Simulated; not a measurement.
# ThTi2O6 (C2/m) (72 atoms): geometry optimisation

Wanted: the relaxed structure of ThTi2O6 (C2/m) (72 atoms) and its electronic structure.

Program: an electronic-structure code. Level of theory: Kohn-Sham DFT, PBE, norm-conserving pseudopotentials, plane waves. Results are calculated unless marked as measured.

## Step 1: Starting point

The cell holds 72 atoms: 8 Th, 16 Ti and 48 O. Its edges and angles: a = 9.822 Å, b = 7.648 Å, c = 14.072 Å, α = 90.0°, β = 118.8°, γ = 90.0°. It derives from ThTi2O6 (C2/m), repeated 1×2×2. ThTi2O6, space group C2/m, structure from the Crystallography Open Database, 1 x 2 x 2 conventional cells; every coordinate displaced by a Gaussian of 0.02 Å.

What the set-up can't give: The Brillouin zone is sampled at Γ only, in a cell whose shortest periodic width is 8 Å. The levels lack spin–orbit coupling, which is large for the heavy elements here.

## Step 2: Single point at the start

A single point comes first, to see the forces before anything moves.

input.yaml reads:

```yaml
crystal:
  lattice:
    - [9.822, 0.0, 0.0]
    - [0.0, 7.648, 0.0]
    - [-6.78784, 0.0, 12.32665]
  atoms:
    - { symbol: Th, position: [0.99931, 0.00106, 0.99998] }
    - { symbol: Th, position: [0.49982, 0.25036, 0.00113] }
    - { symbol: Ti, position: [0.81807, 0.00042, 0.19456] }
    - { symbol: Ti, position: [0.17416, 0.00078, 0.30264] }
    [... 62 atom lines left out ...]
    - { symbol: O, position: [0.47617, 0.74781, 0.65692] }
    - { symbol: O, position: [0.52678, 0.75042, 0.84117] }
    - { symbol: O, position: [0.66256, 0.50428, 0.56046] }
    - { symbol: O, position: [0.33738, 0.50058, 0.94235] }
    - { symbol: O, position: [0.16086, 0.7517, 0.55864] }
    - { symbol: O, position: [0.83968, 0.7531, 0.94316] }
kpoints:
  mp_grid: { grid: [1, 1, 1] }
hamiltonian:
  xc: pbe
  pseudopotentials: { kind: nc, accuracy: standard }
scf:
  occupations: { method: fixed }
output:
  forces: true
```

On the command line:

```bash
> dft run input.yaml --threads 8 --pin off --max-ram 15872MiB --backend cpu --events-out ev --progress --plain --runs-dir out
```

Wall time 19 s (8 threads of Intel Xeon at 2.60GHz (Ice Lake), shared host); peak memory 4.3 GiB.

The run gave:

* free energy: -85337.7958 eV
* free energy per atom: -1185.2472 eV/atom
* SCF cycles: 13
* r.m.s. force component: 0.9361 eV/Å
* longest force: 2.644 eV/Å
* Fermi energy: 9.467 eV

The r.m.s. force component of 0.94 eV/Å sets the starting point.

Neighbours are counted within 2.64 Å (O-Ti), 3.18 Å (O-Th).

Length of the force by element and coordination:

```
element  coordination  atoms  mean length of the force (eV/Å)  spread  least   most
      O           all     48                             1.65   0.350  0.844   2.28
      O             3     32                             1.56   0.382  0.844   2.28
      O             4     16                             1.84   0.157   1.58   2.21
     Th           all      8                            0.616   0.233  0.187  0.973
     Ti           all     16                             1.67   0.521  0.776   2.64
```

## Step 3: Relaxation

The atoms are relaxed in the fixed cell, aiming at the force tolerance of the input.

Changes to input.yaml since step 2:

```diff
@@ -16 +16,4 @@
   forces: true
+relax:
+  f_tol: 0.03
+  max_steps: 60
```

The job ended after 71 s (8 threads; peak memory 4.3 GiB; 8.5 min of CPU time).

Relaxation path:

```
step  energy less that of the first step (eV)  largest force component (eV/Å)
   1                                   0.0000                          2.2289
   2                                  -3.3229                          1.4927
   3                                  -3.7994                          1.3420
   4                                  -4.2633                          0.1379
   5                                  -4.2723                          0.0184
   6                                  -4.2723                          0.0184
```

The atoms that moved most (Å):

```
atom      dx      dy      dz  length
  O9  -0.236  -0.016  -0.073   0.248
 O44   0.199   0.010   0.063   0.209
 O26   0.176  -0.002   0.096   0.201
 O62   0.198  -0.002   0.026   0.200
 O45  -0.176   0.000  -0.087   0.196
 O10   0.184  -0.006   0.064   0.195
  O8   0.177   0.018   0.051   0.185
  O7  -0.178   0.007  -0.048   0.184
```

The relaxation changed the energy by -59.3 meV/atom, and atoms moved by 0.10 Å r.m.s., 0.25 Å at most.

## Step 4: Distances and neighbours after relaxation

Bonds before and after, by the cutoffs listed below:

| pair | bonds before | bonds after | mean before (Å) | mean after (Å) | spread before (Å) | spread after (Å) |
| --- | --- | --- | --- | --- | --- | --- |
| O-Ti | 96 | 96 | 1.966 | 1.976 | 0.132 | 0.094 |
| O-Th | 64 | 64 | 2.507 | 2.451 | 0.263 | 0.213 |

Density 6.08 g/cm³, 12.86 Å³ an atom.

g(r), total and by pair (bins of 0.2 Å):

```csv
r (Å),total,O-O,O-Ti,O-Th,Ti-Ti,Ti-Th,Th-Th
1.80,1.29,0.00,4.37,0.00,0.00,0.00,0.00
2.00,1.70,0.00,5.72,0.00,0.00,0.00,0.00
2.20,0.51,0.00,1.70,0.00,0.00,0.00,0.00
2.40,1.45,0.42,0.00,8.50,0.00,0.00,0.00
2.60,1.48,3.33,0.00,0.00,0.00,0.00,0.00
2.80,0.58,0.67,0.00,1.93,0.00,0.00,0.00
3.00,1.14,2.28,0.00,0.00,2.52,0.00,0.00
3.20,0.89,1.50,0.00,0.00,4.57,0.00,0.00
3.40,0.59,1.32,0.00,0.00,0.00,0.00,0.00
3.60,0.69,0.00,1.14,0.00,0.00,7.20,0.00
3.80,1.32,1.39,0.00,1.08,3.15,6.29,6.30
4.00,1.22,0.83,2.90,0.00,0.00,0.00,0.00
4.20,0.77,0.00,1.70,1.76,0.00,0.00,0.00
4.40,1.29,0.78,2.43,1.53,0.00,0.00,0.00
4.60,0.91,1.32,0.36,1.50,0.00,0.00,0.00
4.80,1.42,0.50,1.99,3.42,1.94,0.00,0.00
5.00,0.62,0.98,0.62,0.00,0.00,0.00,0.00
5.20,1.23,2.03,0.29,0.00,3.31,0.00,6.60
5.40,1.62,1.90,0.26,2.11,1.62,6.27,0.00
5.60,0.18,0.24,0.00,0.51,0.00,0.00,0.00
5.80,0.74,0.46,1.37,0.89,0.00,0.00,0.00
6.00,1.11,1.44,0.86,1.25,0.62,0.00,0.00
6.20,0.98,0.86,1.01,0.80,1.17,2.38,0.00
6.40,0.86,0.95,1.12,0.00,0.00,2.19,0.00
6.60,1.04,1.28,1.05,0.00,2.10,0.00,4.20
6.80,1.04,0.77,1.00,2.01,0.00,2.04,0.00
7.00,1.19,0.95,1.73,1.23,0.94,0.00,1.86
7.20,0.98,0.17,1.77,1.79,1.34,0.90,0.00
```

Bonds by pair of elements; cutoffs follow the first minimum of g(r), held within bounds set by covalent radii, and pairs that aren't listed don't count as bonded:

| pair A-B | cutoff (Å) | bonds | mean length (Å) | spread (Å) | shortest (Å) | B about A | A about B |
| --- | --- | --- | --- | --- | --- | --- | --- |
| O-Ti | 2.64 | 96 | 1.98 | 0.094 | 1.85 | 2 | 6 |
| O-Th | 3.18 | 64 | 2.45 | 0.213 | 2.31 | 1.33 | 8 |

How many atoms have how many bonded neighbours:

```
element  mean   3   4   6  8
      O  3.33  32  16   0  0
     Th     8   0   0   0  8
     Ti     6   0   0  16  0
```

Bond angles, per cent of each kind in bins of 5°:

```
angle (°)  O-Ti-O  O-Th-O  Th-O-Ti  Ti-O-Ti  Th-O-Th
    60–65     0.0    21.4      0.0      0.0      0.0
    65–70     0.0     0.0      0.0      0.0      0.0
    70–75     0.0     7.1      0.0      0.0      0.0
    75–80    22.5     0.0      0.0      0.0      0.0
    80–85     4.2     0.0      0.0      0.0      0.0
    85–90    13.3    14.3      0.0      0.0      0.0
    90–95    12.9    14.3      0.0      0.0      0.0
   95–100     7.1     0.0     42.9      0.0      0.0
  100–105    13.3     0.0      0.0     75.0      0.0
  105–110     6.7     7.1      0.0      0.0    100.0
  110–115     0.0     0.0      0.0      0.0      0.0
  115–120     0.0    21.4     42.9      0.0      0.0
  120–125     0.0     0.0      0.0      0.0      0.0
  125–130     0.0     0.0      0.0      0.0      0.0
  130–135     0.0     0.0      0.0      0.0      0.0
  135–140     0.0     0.0     14.3      0.0      0.0
  140–145     0.0     0.0      0.0      0.0      0.0
  145–150     0.0     0.0      0.0      0.0      0.0
  150–155     6.7     0.0      0.0     25.0      0.0
  155–160     6.7     0.0      0.0      0.0      0.0
  160–165     0.0     0.0      0.0      0.0      0.0
  165–170     0.0     0.0      0.0      0.0      0.0
  170–175     6.7     0.0      0.0      0.0      0.0
  175–180     0.0    14.3      0.0      0.0      0.0
```

Bond angles (no mean is given where the spread exceeds 20°):

```csv
angle,count,mean (°),spread (°)
O-Ti-O,240,-,-
O-Th-O,224,-,-
Th-O-Ti,112,111,14.8
Ti-O-Ti,64,-,-
Th-O-Th,16,110,0
```

Bond length by coordination (bonds to H left out):

```
element  coordination  atoms  mean bond length (Å)
      O             3     32                  2.13
      O             4     16                  2.22
```

First main peaks of g(r), for some of the pairs, lie near 2.64 Å (O-O), 1.97 Å (O-Ti), 2.33 Å (O-Th), 3.12 Å (Ti-Ti), 3.58 Å (Ti-Th) and 3.83 Å (Th-Th). By these cutoffs 67 % of O atoms have 3, all Th atoms have 8 and all Ti atoms have 6 bonded neighbours.

## Step 5: Single point at the relaxed geometry

One more single point at the end of the walk gives the fuller output and checks the residual forces.

input.yaml reads:

```yaml
crystal:
  lattice:
    - [9.822, 0.0, 0.0]
    - [0.0, 7.648, 0.0]
    - [-6.78784, 0.0, 12.32665]
  atoms:
    - { symbol: Th, position: [0.99948, 7.0e-05, 0.99971] }
    - { symbol: Th, position: [0.5003, 0.24998, 0.99998] }
    - { symbol: Ti, position: [0.82291, 0.99982, 0.19512] }
    - { symbol: Ti, position: [0.17656, 0.00018, 0.30443] }
    [... 62 atom lines left out ...]
    - { symbol: O, position: [0.47772, 0.75022, 0.65581] }
    - { symbol: O, position: [0.52172, 0.74983, 0.84369] }
    - { symbol: O, position: [0.65614, 0.50023, 0.55309] }
    - { symbol: O, position: [0.34337, 0.49971, 0.94635] }
    - { symbol: O, position: [0.1563, 0.74988, 0.55303] }
    - { symbol: O, position: [0.84316, 0.7501, 0.94638] }
kpoints:
  mp_grid: { grid: [1, 1, 1] }
hamiltonian:
  xc: pbe
  pseudopotentials: { kind: nc, accuracy: standard }
scf:
  occupations: { method: fixed }
output:
  forces: true
  stress: true
  populations: true
  dos:
    method: { smearing: { sigma: 0.08 } }
    de: 0.1
    projected: { site_lists: { O: [O], Th: [Th], Ti: [Ti] } }
  eigenvalues: true
  write_density: true
  write_potential: true
  volumetric_format: npy
```

Elapsed: 36 s, on 8 threads; peak memory 4.5 GiB; 4.2 min of CPU time.

Read from the output:

| Quantity | Value |
| --- | --- |
| free energy | -85342.0681 eV |
| free energy per atom | -1185.3065 eV/atom |
| SCF cycles | 14 |
| pressure | 2.43 GPa |
| r.m.s. force component | 0.00497 eV/Å |
| longest force | 0.02069 eV/Å |
| Fermi energy | 9.298 eV |
| gap (highest filled to lowest empty level) | 3.133 eV |
| spilling of the projection | 0.002452 |

Löwdin charges by element and coordination (they lack the spilled electrons, 0.022 e an atom on average):

```
element  coordination  atoms  mean charge (e)  spread   least    most
      O           all     48           -0.621  0.0527  -0.691  -0.563
      O             3     32           -0.586  0.0229  -0.609  -0.563
      O             4     16           -0.691  2.0e-4  -0.691  -0.690
     Th           all      8             1.20       0    1.20    1.20
     Ti           all     16             1.36  1.0e-4    1.36    1.36
```

States in the cell by windows of 1 eV, zero at the Fermi level; the larger projections on atomic orbitals stand beside the total:

```csv
from (eV),to (eV),total,O p,Ti d,O s,Th p
-18,-17,25.3,0.3,0.7,15.3,6.4
-17,-16,37.2,0.2,1.9,29.1,1.2
-16,-15,25.9,0.1,1.2,21.7,0.3
-15,-14,16.0,1.2,0.1,0.8,13.9
-14,-13,9.3,0.7,0.2,2.1,6.0
-13,-12,17.9,0.7,0.3,5.4,11.2
-12,-11,4.8,0.3,0.1,1.7,2.6
-11,-5,0.0,0.0,0.0,0.0,0.0
-5,-4,12.0,8.6,1.9,0.1,0.0
-4,-3,73.8,53.1,12.7,0.4,0.2
-3,-2,50.2,36.6,8.4,0.4,0.8
-2,-1,72.6,59.9,6.3,0.5,0.8
-1,0,76.6,68.1,2.7,0.3,1.3
0,1,2.7,2.4,0.0,0.0,0.1
1,3,0.0,0.0,0.0,0.0,0.0
3,4,40.5,3.9,34.2,0.2,0.0
4,5,55.5,9.4,41.5,0.3,0.0
```

The curve was stored every 0.10 eV, coarse against its broadening of 0.08 eV, so these counts are rough.

With fixed occupations the program's Fermi level is the highest filled level; weight inside the gap is the broadening of levels at its edges.

Between -26 and -18 eV lie 8 more states.

The stored curve holds about 432 of the 656 electrons; the rest, give or take the few that broadening carries across the Fermi level, lie in deeper levels below its range.

The levels nearest the highest filled one (over half full), pooled over k-points and spins:

| level less the highest filled one (eV) | occupation |
| --- | --- |
| -0.262 | 2 |
| -0.154 | 2 |
| -0.0986 | 2 |
| -0.0548 | 2 |
| -0.0545 | 2 |
| 0 | 2 |
| 3.13 | 0 |
| 3.23 | 0 |
| 3.34 | 0 |
| 3.38 | 0 |
| 3.44 | 0 |
| 3.51 | 0 |

Mean Löwdin charges: O -0.62, Th +1.20, Ti +1.36 e. The largest share in the top eV of filled states is O p (89 % of the projected weight), and in the lowest eV of empty states Ti d (83 % of the projected weight).

## Step 6: What came out

| Quantity | Value |
| --- | --- |
| energy change in the relaxation | -59.34 meV/atom |
| r.m.s. displacement | 0.101 Å |
| largest displacement | 0.248 Å |
| free energy per atom | -1185.3065 eV/atom |
| density | 6.08 g/cm³ |
| pressure | 2.43 GPa |
| r.m.s. force component | 0.00497 eV/Å |
| gap (highest filled to lowest empty level) | 3.133 eV |
| wall time of the 3 DFT runs | 2.1 min |

What this shows: Relaxation lowers the energy by 59.3 meV/atom and moves atoms by 0.10 Å r.m.s.; the r.m.s. force component goes from 0.94 to 0.0050 eV/Å. By the final cutoffs no bond was broken or made. First to last step the energy falls by 4.272 eV; the largest move, 0.25 Å, is that of O9. The O-Th bonds change most in mean length: from 2.507 Å (spread 0.263) to 2.451 Å (spread 0.213). With the cutoffs above, 67 % of O atoms have 3, all Th atoms have 8 and all Ti atoms have 6 bonded neighbours. Between filled and empty levels lie 3.13 eV at Γ alone; the mesh holds the band edges only if they fold onto it, so the gap at this level can be narrower or closed.

What to keep in mind: The stress is far from hydrostatic: its diagonal is 4.3, 0.7, 2.4 GPa, compression counted positive. The pressure of 2.4 GPa says that the cell would expand at this level of theory.

[Logs are printed without paths, hosts, clocks, repeated set-up lines and the standing remarks that a program may print on its own settings, such as how far it seeks lower states.]

[Hosts, paths, dates, database ids (printed as entryN), source tags and the programs' standing remarks are cut or masked in the printed files.]
